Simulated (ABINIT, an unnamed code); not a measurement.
# A GW chain in ABINIT: BaSnF6 (R-3)

Aim: the G0W0 gap of BaSnF6 (R-3) on PBEsol, step by step.

Program: ABINIT 10.8.3. Level of theory: PBEsol and many-body steps on it, plane waves. Results are calculated unless marked as measured.

Most raw output is cut from this account.

### Step 1. The starting structure

Symmetry: R-3, No. 148, trigonal system. Conventional cell: a = 7.403 Å, b = 7.403 Å, c = 7.406 Å, α = 90.00°, β = 90.00°, γ = 120.00°. Nearest to Ba lie 12 F at 2.80 to 2.93 Å. Nearest to Sn lie 6 F at 1.98 Å. Nearest to F lie 1 Sn at 1.98 Å and 2 Ba at 2.80 to 2.93 Å. Farther neighbours and most contacts between anions are not listed.

Coordinates:

```cif
data_structure
_symmetry_space_group_name_H-M 'R-3:H'
_symmetry_Int_Tables_number 148
_cell_length_a 7.4026
_cell_length_b 7.4026
_cell_length_c 7.4062
_cell_angle_alpha 90.000
_cell_angle_beta 90.000
_cell_angle_gamma 120.000
_cell_volume 351.47
loop_
_atom_site_label
_atom_site_type_symbol
_atom_site_symmetry_multiplicity
_atom_site_Wyckoff_symbol
_atom_site_fract_x
_atom_site_fract_y
_atom_site_fract_z
_atom_site_occupancy
Ba1 Ba 3 a 0.00000 0.00000 0.00000 1
Sn1 Sn 3 b 0.00000 0.00000 0.50000 1
F1 F 18 f 0.93574 0.76512 0.33450 1
```

The cell and positions are those that the Materials Project relaxed with its own functionals (PBE, PBE+U or r2SCAN), kept fixed. Spin-orbit coupling is left out unless a step names it.

### Step 2. Ground state

This step: ABINIT 10.8.3; DFT, PBEsol, plane waves, norm-conserving pseudopotentials.

The ground-state density comes first.

File run.abi:

```
acell 3*1.0 Angstrom
rprim 
  3.701286472037 2.136938740979 2.468737320700
  -3.701286472037 2.136938740979 2.468737320700
  0.000000000000 -4.273877481957 2.468737320700
ntypat 3
znucl 56 50 9
natom 8
typat 1 2 3 3 3 3 3 3
xred 
  0.000000000000 0.000000000000 0.000000000000
  0.500000000000 0.500000000000 0.500000000000
  0.270237980000 0.163880790000 0.569378450000
  0.569378450000 0.270237980000 0.163880790000
  0.836119210000 0.430621550000 0.729762020000
  0.430621550000 0.729762020000 0.836119210000
  0.729762020000 0.836119210000 0.430621550000
  0.163880790000 0.569378450000 0.270237980000
pp_dirpath "pseudos"
pseudos "Ba.upf, Sn.upf, F.upf"
ecut 36
ngkpt 4 4 4
nshiftk 1
shiftk 0 0 0
kptopt 1
chksymbreak 0
nband 41
occopt 1
tolvrs 1e-10
nstep 60
prtwf 0
optforces 0
optstress 0
indata_prefix "in"
outdata_prefix "out"
tmpdata_prefix "tmp"
```

Command:

```sh
$ OMP_NUM_THREADS=1 mpirun -n 4 abinit run.abi > log
```

It took 2.1 min on 4 MPI ranks of Arm Neoverse N1, shared host; peak memory 0.45 GiB; 8.5 min of CPU time.

This step gave:

```yaml
total_energy: -6924.2844 eV
gap: 5.296 eV
k_of_the_valence_top: 0.5, 0, 0
k_of_the_conduction_bottom: 0, 0, 0
least_direct_gap: 5.308 eV
```

The gap is indirect, with the least direct gap 0.012 eV higher.

### Step 3. Bands along the symmetry lines

The cheap functional maps the bands first; the places of the edges decide which points the dearer methods must see.

run.abi, as its differences from that of step 2:

```diff
@@ -21,14 +21,36 @@
 ecut 36
-ngkpt 4 4 4
-nshiftk 1
-shiftk 0 0 0
-kptopt 1
-chksymbreak 0
-nband 41
-occopt 1
-tolvrs 1e-10
-nstep 60
+iscf -2
+irdden 1
+kptopt 0
+nkpt 22
+kpt 
+  0.00000000 0.00000000 0.00000000
+  0.12500000 0.00000000 0.00000000
+  0.25000000 0.00000000 0.00000000
+  0.37500000 0.00000000 0.00000000
+  0.50000000 0.00000000 0.00000000
+  0.50000000 -0.12500000 0.12500000
+  0.50000000 -0.25000000 0.25000000
+  0.50000000 -0.37500000 0.37500000
+  0.50000000 -0.50000000 0.50000000
+  0.47227686 -0.52772314 0.47227686
+  0.44455371 -0.55544628 0.44455371
+  0.41683057 -0.58316943 0.41683057
+  0.38910743 -0.61089257 0.38910743
+  0.38910743 0.38910743 0.38910743
+  0.29183057 0.29183057 0.29183057
+  0.19455371 0.19455371 0.19455371
+  0.09727686 0.09727686 0.09727686
+  0.00000000 0.00000000 0.00000000
+  0.12500000 -0.12500000 0.00000000
+  0.25000000 -0.25000000 0.00000000
+  0.37500000 -0.37500000 0.00000000
+  0.50000000 -0.50000000 0.00000000
+istwfk *1
+nband 40
+nbdbuf 2
+tolwfr 1e-08
+nstep 40
 prtwf 0
-optforces 0
-optstress 0
+prtvol 0
 indata_prefix "in"
```

It took 94 s on 4 MPI ranks; peak memory 0.41 GiB; 6.3 min of CPU time.

Numbers from this step:

```
gap                        : 5.296 eV
k of the valence top       : 0.5, 0, 0
k of the conduction bottom : 0, 0, 0
least direct gap           : 5.308 eV
```

The gap is 5.296 eV, as in the run before at this level.

The electronic bands at the labelled points (eV, zero at the top of the highest filled band):

```csv
point,band 30,band 31,band 32,band 33,band 34,band 35,band 36,band 37
Γ,-0.59,-0.08,-0.08,-0.01,5.30,9.79,9.79,10.39
halfway,-0.48,-0.23,-0.10,0.00,5.83,9.41,9.63,9.79
L,-0.44,-0.21,-0.14,0.00,6.42,8.85,9.31,9.46
halfway,-0.37,-0.26,-0.21,-0.09,6.44,9.07,9.34,9.45
T,-0.46,-0.19,-0.07,-0.07,6.71,8.88,9.04,9.04
halfway,-0.48,-0.16,-0.07,-0.07,6.70,8.98,9.08,9.08
P0,-0.53,-0.11,-0.07,-0.07,6.67,9.20,9.20,9.29
jump to P2,-0.53,-0.11,-0.07,-0.07,6.67,9.20,9.20,9.29
halfway,-0.48,-0.06,-0.06,-0.04,6.21,9.44,9.44,9.99
Γ,-0.59,-0.08,-0.08,-0.01,5.30,9.79,9.79,10.39
halfway,-0.44,-0.39,-0.10,-0.04,6.03,9.47,9.68,9.93
F,-0.52,-0.26,-0.19,-0.05,6.39,9.09,9.65,10.17
```

### Step 4. Empty states on the mesh, 2×2×2 mesh, 98 bands

The sums over transitions need many empty states on a uniform mesh; this step solves for them.

File run.abi:

```
acell 3*1.0 Angstrom
rprim 
  3.701286472037 2.136938740979 2.468737320700
  -3.701286472037 2.136938740979 2.468737320700
  0.000000000000 -4.273877481957 2.468737320700
ntypat 3
znucl 56 50 9
natom 8
typat 1 2 3 3 3 3 3 3
xred 
  0.000000000000 0.000000000000 0.000000000000
  0.500000000000 0.500000000000 0.500000000000
  0.270237980000 0.163880790000 0.569378450000
  0.569378450000 0.270237980000 0.163880790000
  0.836119210000 0.430621550000 0.729762020000
  0.430621550000 0.729762020000 0.836119210000
  0.729762020000 0.836119210000 0.430621550000
  0.163880790000 0.569378450000 0.270237980000
pp_dirpath "pseudos"
pseudos "Ba.upf, Sn.upf, F.upf"
ecut 36
ngkpt 2 2 2
nshiftk 1
shiftk 0 0 0
kptopt 1
chksymbreak 0
iscf -2
irdden 1
istwfk *1
nband 98
nbdbuf 8
tolwfr 1e-09
nstep 60
prtvol 0
indata_prefix "in"
outdata_prefix "out"
tmpdata_prefix "tmp"
```

Wall time 52 s (4 MPI ranks); peak memory 0.38 GiB; 3.4 min of CPU time.

Numbers from this step:

* gap: 5.296 eV
* k of the valence top: 0.5, 0, 0
* k of the conduction bottom: 0, 0, 0
* least direct gap: 5.308 eV
* k points computed: 4
* lowest point of the top converged band, above the valence top: 35.94 eV

On this mesh the gap is 5.296 eV.

### Step 5. Screening, 2×2×2 mesh, 90 bands, screening to 98 eV

The RPA dielectric matrix is built and inverted for each q.

This step: RPA screening on PBEsol, plane waves, norm-conserving pseudopotentials.

run.abi, as its differences from that of step 4:

```diff
@@ -26,10 +26,11 @@
 chksymbreak 0
-iscf -2
-irdden 1
 istwfk *1
-nband 98
-nbdbuf 8
-tolwfr 1e-09
-nstep 60
-prtvol 0
+occopt 1
+irdwfk 1
+optdriver 3
+nband 90
+ecuteps 3.6
+inclvkb 2
+awtr 1
+symchi 1
 indata_prefix "in"
```

The job ended after 50 s (4 MPI ranks; peak memory 1.2 GiB).

This step gave:

```
ε∞ with local fields, on this mesh, along the program's q direction : 2.408
the same without local fields                                       : 2.605
plasma frequency                                                    : 27.87 eV
plane waves in the screening matrix                                 : 243
```

Local fields lower ε∞ by 8 %. On a Γ-centred mesh this coarse the value itself is usually too large, while a short band sum pulls it down.

### Step 6. Self-energy, 2×2×2 mesh, 90 bands, screening to 98 eV

The self-energy is evaluated for the states that the input lists, and the levels follow from it, in one-shot runs by the linearised quasiparticle equation.

This step: G0W0 on PBEsol, plane waves, norm-conserving pseudopotentials.

run.abi, as its differences from that of step 5:

```diff
@@ -29,8 +29,17 @@
 irdwfk 1
-optdriver 3
+optdriver 4
 nband 90
+gwcalctyp 0
+ecutsigx 36
+symsigma 1
+nkptgw 2
+kptgw 
+  0.5000000000 0.0000000000 0.0000000000
+  0.0000000000 0.0000000000 0.0000000000
+bdgw 
+  32 35
+  31 36
 ecuteps 3.6
-inclvkb 2
-awtr 1
-symchi 1
+irdscr 1
+ppmodel 1
 indata_prefix "in"
```

It took 15 s on 4 MPI ranks; peak memory 0.78 GiB.

This step gave:

* G0W0 gap on the points computed: 9.036 eV
* starting gap on the mesh: 5.296 eV
* k of the valence top: 0.5, 0, 0
* k of the conduction bottom: 0, 0, 0
* Z at the valence top: 0.801
* Z at the conduction bottom: 0.867
* least direct G0W0 gap on the computed points: 9.071 eV

The gap on the mesh goes from 5.30 eV to 9.04 eV, a correction of +3.74 eV.

Limits: finite bands, cutoff and mesh; exchange with frozen shells missing; no spin-orbit coupling; coarse k mesh. v1 is the top filled band, c1 the lowest empty one. The levels before and after the correction (eV, zero at the valence-band top of each column):

```csv
,conduction bottom,valence top
Kohn-Sham,5.30,0.00
G0W0,9.04,0.00
```

```csv
,level,energy (eV)
Kohn-Sham,(0.5 0 0) v2,-0.137
Kohn-Sham,(0.5 0 0) v1,0.000
Kohn-Sham,(0.5 0 0) c1,6.419
Kohn-Sham,(0.5 0 0) c2,8.845
Kohn-Sham,Γ v3-v2,-0.082
Kohn-Sham,Γ v1,-0.012
Kohn-Sham,Γ c1,5.296
Kohn-Sham,Γ c2-c3,9.788
G0W0,(0.5 0 0) v2,-0.120
G0W0,(0.5 0 0) v1,0.000
G0W0,(0.5 0 0) c1,10.554
G0W0,(0.5 0 0) c2,12.481
G0W0,Γ v3-v2,-0.035
G0W0,Γ v1,-0.049
G0W0,Γ c1,9.036
G0W0,Γ c2-c3,13.713
```

### Step 7. Where the time went

Times are wall times on 4 MPI ranks of Arm Neoverse N1, shared host, good to a factor of about two.

```csv
step,time,share,memory (GiB)
ground state,2.1 min,38 %,0.45
bands along the symmetry lines,94 s,28 %,0.41
empty states on the mesh,52 s,15 %,0.38
screening,50 s,15 %,1.2
self-energy,15 s,4 %,0.78
```

### Step 8. Outcome

- PBEsol gap: 5.30 eV, indirect (only 12 meV under the direct gap)
- G0W0 gap on the mesh: 9.04 eV
- GW settings: 2×2×2 mesh, 90 bands, screening to 98 eV, Godby-Needs plasmon pole
- known limits: not at the basis limit; exchange with frozen shells missing; no spin-orbit coupling; coarse k mesh

What this shows: G0W0 moves the gap on the mesh from 5.30 eV to 9.04 eV (+3.74 eV), with Z of 0.80 and 0.87 at the edges. Local fields lower the RPA ε∞ on this mesh from 2.61 to 2.41; a Γ-centred mesh this coarse tends to raise both, most where the direct gap is narrow, while a short band sum lowers them. Only 2 of the mesh's irreducible points were corrected, so a valley elsewhere could overtake. Bands and cutoff are finite, so the gap is not at the basis limit. The miss can reach some tenths of an eV and take either sign; the mesh is an error of its own. In the G0W0 run levels were corrected at 2 k points alone, so a gap called «on the mesh» is the least over those, and an edge elsewhere would be missed. The 2×2×2 mesh is coarse for this cell, which bears on the long-range parts of exchange and screening. The norm-conserving file of at least one element keeps a d shell over frozen s and p shells of the same row. Exchange with those shells is missing from the self-energy, an error of 0.3 to 0.9 eV in cases checked, whose sign depends on which edge lies on those atoms. The many-body steps are scalar-relativistic: spin-orbit coupling is not in them.

[Paths, hosts, dates, memory and timing lines, banners, echoed tables and standing remarks are left out of the program output.]

[Logs are printed without paths, hosts, clocks, repeated set-up lines and the standing remarks that a program may print on its own settings, such as how far it seeks lower states.]

[Runs of the session that timed out or met a known fault of the program may be left out.]

[Hosts, paths, dates, database ids (printed as entryN), source tags and the programs' standing remarks are cut or masked in the printed files.]

[G0W0 gaps are taken among the corrected bands and points alone; a level outside them can change the order at an edge.]

[Where the unnamed code stands beside ABINIT at settings called matched, ABINIT's density can come from a denser mesh and the files from another edition; pairs whose starting gaps differed by over 0.03 eV were left out, so agreement reads better than it is.]
